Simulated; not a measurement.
**Si2Ni: what the settings do to the optical spectrum**

Aim: to see which settings the spectrum of Si2Ni depends on, and what each costs.

Calculated with an electronic-structure code; DFT, PBE, plane-wave PAW, default files, scalar-relativistic, independent-particle optical response without local fields.

This is a report of a sequence of runs, with most program output left out.

**1. The starting structure**

It takes space group Fm-3m (No. 225, cubic). The conventional cell has a = 5.406 Å, b = 5.406 Å, c = 5.406 Å, α = 90.00°, β = 90.00°, γ = 90.00°. Ni has 8 Si at 2.34 Å nearest. Nearest to Si lie 4 Ni at 2.34 Å. Farther neighbours are not listed.

Coordinates:

```cif
data_structure
_symmetry_space_group_name_H-M 'Fm-3m'
_symmetry_Int_Tables_number 225
_cell_length_a 5.4060
_cell_length_b 5.4060
_cell_length_c 5.4060
_cell_angle_alpha 90.000
_cell_angle_beta 90.000
_cell_angle_gamma 90.000
_cell_volume 157.99
loop_
_atom_site_label
_atom_site_type_symbol
_atom_site_symmetry_multiplicity
_atom_site_Wyckoff_symbol
_atom_site_fract_x
_atom_site_fract_y
_atom_site_fract_z
_atom_site_occupancy
Ni1 Ni 4 a 0.00000 0.00000 0.00000 1
Si1 Si 8 c 0.25000 0.25000 0.75000 1
```

**2. Spectrum**

With the density converged, the vertical transitions are summed over the zone.

Contents of input.yaml:

```yaml
crystal:
  lattice:
    - [0.0, 2.703, 2.703]
    - [2.703, 0.0, 2.703]
    - [2.703, 2.703, 0.0]
  atoms:
    - { symbol: Ni, position: [0.0, 0.0, 0.0] }
    - { symbol: Si, position: [0.75, 0.75, 0.75] }
    - { symbol: Si, position: [0.25, 0.25, 0.25] }
kpoints:
  mp_grid: { grid: [9, 9, 9] }
scf:
  occupations: { method: fermi_dirac, width: 0.05 }
hamiltonian:
  xc: pbe
  pseudopotentials: { kind: paw }
output:
  optics:
    e_range: [0, 20]
    de: 0.05
    sigma: 0.15
    drude_damping: 0.1
    nscf_kmesh: { grid: [12, 12, 12] }
    bands: { spectra_wanted_up_to: 20 }
```

Launch:

```bash
$ dft run input.yaml --threads 4 --pin off --max-ram 8192MiB --backend cpu --events-out ev --progress --plain --runs-dir out
```

It took 14 s on 4 threads of Intel Xeon Platinum 8375C at 2.90GHz (Ice Lake), shared host; peak memory 1.2 GiB; 51 s of CPU time.

This run has no spin polarisation, although Ni can carry a moment.

This step gave:

* main peak of the optical conductivity above 1 eV, first axis: 2.742 eV
* Drude plasma energy, first axis: 5.564 eV
* bands summed: 37
* spectra valid up to: 27.32 eV
* program's estimate of the k-sum error in Im epsilon: 0.15 %
* electrons in the f-sum: 12.71

The Im ε, any direction by photon energy; read off at these points:

photon energy (eV), Im ε, any direction and a bar:
```
     0.50         62 ##############################
     1.00         19 #########
     1.50         12 #####
     2.00         18 #########
     2.50         28 #############
     2.70         33 ################
     3.00         22 ###########
     3.50         13 ######
     4.00         12 ######
     4.50         13 ######
     4.85         16 #######
     5.00         15 #######
     5.50         12 ######
     6.00         12 ######
     6.50          8 ####
     7.00          6 ###
     7.50          5 ##
     8.00          5 ##
     8.50          4 ##
     9.00          3 #
     9.50          3 #
    10.00          2 #
    10.50          2 #
    11.00          2 #
    11.50          1 #
    12.00          1 
    12.50          1 
    13.00          1 
    13.50          1 
    14.00          1 
    14.50          1 
    15.00          1 
    15.50          1 
    16.00          0 
    16.50          0 
    17.00          0 
    17.50          0 
    18.00          0 
    18.50          0 
    19.00          0 
    19.50          0 
    20.00          0
```

**3. Functional LDA**

The cell stays as it is, so only the potential changes with the functional.

This step: DFT, LDA, plane-wave PAW, default files, scalar-relativistic, independent-particle optical response without local fields.

Changes to input.yaml since step 2:

```diff
@@ -14,3 +14,3 @@
 hamiltonian:
-  xc: pbe
+  xc: lda
   pseudopotentials: { kind: paw }
```

Wall time 14 s (4 threads); peak memory 1.2 GiB; 52 s of CPU time.

Read-outs, printed or worked out from the files:

- main peak of the optical conductivity above 1 eV, first axis: 2.697 eV
- Drude plasma energy, first axis: 5.678 eV
- spectra valid up to: 27.41 eV
- electrons in the f-sum: 12.65

The runs together. Im ε against photon energy; read off at these points:

```
photon energy (eV)  base run  functional LDA
              0.50      62.1            61.3
              1.00      19.5            19.9
              1.50      11.5            12.1
              2.00      18.1            18.8
              2.50      27.7            29.9
              2.65      32.4            33.6
              2.70      33.2            33.4
              3.00      22.1            20.9
              3.50      13.4            13.4
              4.00      11.7            12.0
              4.50      13.2            13.3
              4.85      15.5            15.0
              5.00      14.8            14.2
              5.50      12.3            11.9
              6.00      11.9            12.1
              6.50      8.33            8.02
              7.00      6.43            6.24
              7.50      5.18            5.03
              8.00      4.56            4.46
              8.50      3.72            3.62
              9.00      3.07            3.00
              9.50      2.55            2.51
             10.00      2.16            2.12
             10.50      1.76            1.73
             11.00      1.53            1.51
             11.50      1.47            1.45
             12.00      1.30            1.27
             12.50      1.06            1.06
             13.00     0.954           0.959
             13.50     0.732           0.731
             14.00     0.656           0.647
             14.50     0.599           0.595
             15.00     0.551           0.553
             15.50     0.517           0.518
             16.00     0.498           0.498
             16.50     0.493           0.489
             17.00     0.450           0.452
             17.50     0.389           0.388
             18.00     0.330           0.333
             18.50     0.325           0.328
             19.00     0.326           0.329
             19.50     0.311           0.308
             20.00     0.282           0.279
```

The conductivity's main peak above 1 eV goes from 2.74 to 2.70 eV and the Drude plasma energy along the first axis goes from 5.56 to 5.68 eV, at about the same cost.

**4. Functional r2SCAN**

r2SCAN is a meta-GGA; through the kinetic-energy density it tends to open gaps somewhat over a GGA.

This step: DFT, r2SCAN, plane-wave PAW, default files, scalar-relativistic, independent-particle optical response without local fields.

Changes to input.yaml since step 3:

```diff
@@ -14,3 +14,3 @@
 hamiltonian:
-  xc: lda
+  xc: r2scan
   pseudopotentials: { kind: paw }
```

Elapsed: 22 s, on 4 threads; peak memory 1.3 GiB.

Numbers from this step:

```
main peak of the optical conductivity above 1 eV, first axis : 3.045 eV
Drude plasma energy, first axis                              : 5.403 eV
spectra valid up to                                          : 28.49 eV
program's estimate of the k-sum error in Im epsilon          : 0.07 %
electrons in the f-sum                                       : 13.43
```

The runs together. The Im ε by photon energy; read off at these points:

```
photon energy (eV)  base run  functional r2SCAN
              0.50      62.1               62.3
              1.00      19.5               18.0
              1.50      11.5               9.60
              2.00      18.1               11.6
              2.50      27.7               19.9
              2.70      33.2               23.1
              3.00      22.1               31.0
              3.50      13.4               15.6
              4.00      11.7               11.2
              4.50      13.2               10.3
              4.85      15.5               12.5
              5.00      14.8               14.1
              5.50      12.3               13.0
              6.00      11.9               11.5
              6.50      8.33               10.4
              7.00      6.43               7.62
              7.50      5.18               6.09
              8.00      4.56               4.96
              8.50      3.72               4.41
              9.00      3.07               3.68
              9.50      2.55               3.07
             10.00      2.16               2.55
             10.50      1.76               2.16
             11.00      1.53               1.80
             11.50      1.47               1.56
             12.00      1.30               1.44
             12.50      1.06               1.33
             13.00     0.954               1.13
             13.50     0.732              0.935
             14.00     0.656              0.829
             14.50     0.599              0.675
             15.00     0.551              0.606
             15.50     0.517              0.555
             16.00     0.498              0.517
             16.50     0.493              0.482
             17.00     0.450              0.478
             17.50     0.389              0.470
             18.00     0.330              0.429
             18.50     0.325              0.367
             19.00     0.326              0.308
             19.50     0.311              0.308
             20.00     0.282              0.308
```

The conductivity's main peak above 1 eV goes from 2.74 to 3.04 eV and the Drude plasma energy along the first axis goes from 5.56 to 5.40 eV, at 1.6 times the base run's time.

**5. Runs side by side**

Times are for 4 threads of Intel Xeon Platinum 8375C at 2.90GHz (Ice Lake), shared host. The runs compared:

```
no.                run  Drude plasma energy, first axis (eV)  main peak of the optical conductivity above 1 eV, first axis (eV)  time  memory (GiB)
  1           spectrum                                 5.564                                                              2.742  14 s           1.2
  2     functional LDA                                 5.678                                                              2.697  14 s           1.2
  3  functional r2SCAN                                 5.403                                                              3.045  22 s           1.3
```

**6. What came out**

| Item | Value |
| --- | --- |
| main peak of the optical conductivity above 1 eV, first axis | 2.74 eV |
| Drude plasma energy, first axis | 5.56 eV |

**Reading.** The Drude plasma energy along the first axis moves most in “functional r2SCAN” (-3 %) and “functional LDA” (+2 %). Along x the bare Drude plasma energy is 5.6 eV; Re ε first rises through zero at 1.41 eV, far lower, because interband transitions screen the carriers. Im ε is 13 there, so the loss peak at that energy is weak. Across the runs of step 5 the Drude plasma energy, first axis runs from 5.40 eV (functional r2SCAN) to 5.68 eV (functional LDA), while the wall time spans a factor of 1.6. In the base run ε includes the program's bounded estimate of what the bands above those summed add. The carriers' damping of 0.1 eV is typed, not computed; at 0.8 eV the carriers give 23 % of Im ε along the first axis; the rest comes from the sum over bands, which at low energy also holds close bands and the noise of the mesh. The run has no spin polarisation; magnetic order or correlation, untested here, could change the spectrum. The Fermi-Dirac width of 0.05 eV acts as an electron temperature of 580 K in the carriers' term.

[Logs are printed without paths, hosts, clocks, repeated set-up lines and the standing remarks that a program may print on its own settings, such as how far it seeks lower states.]

[Hosts, paths, dates, database ids (printed as entryN), source tags and the programs' standing remarks are cut or masked in the printed files.]
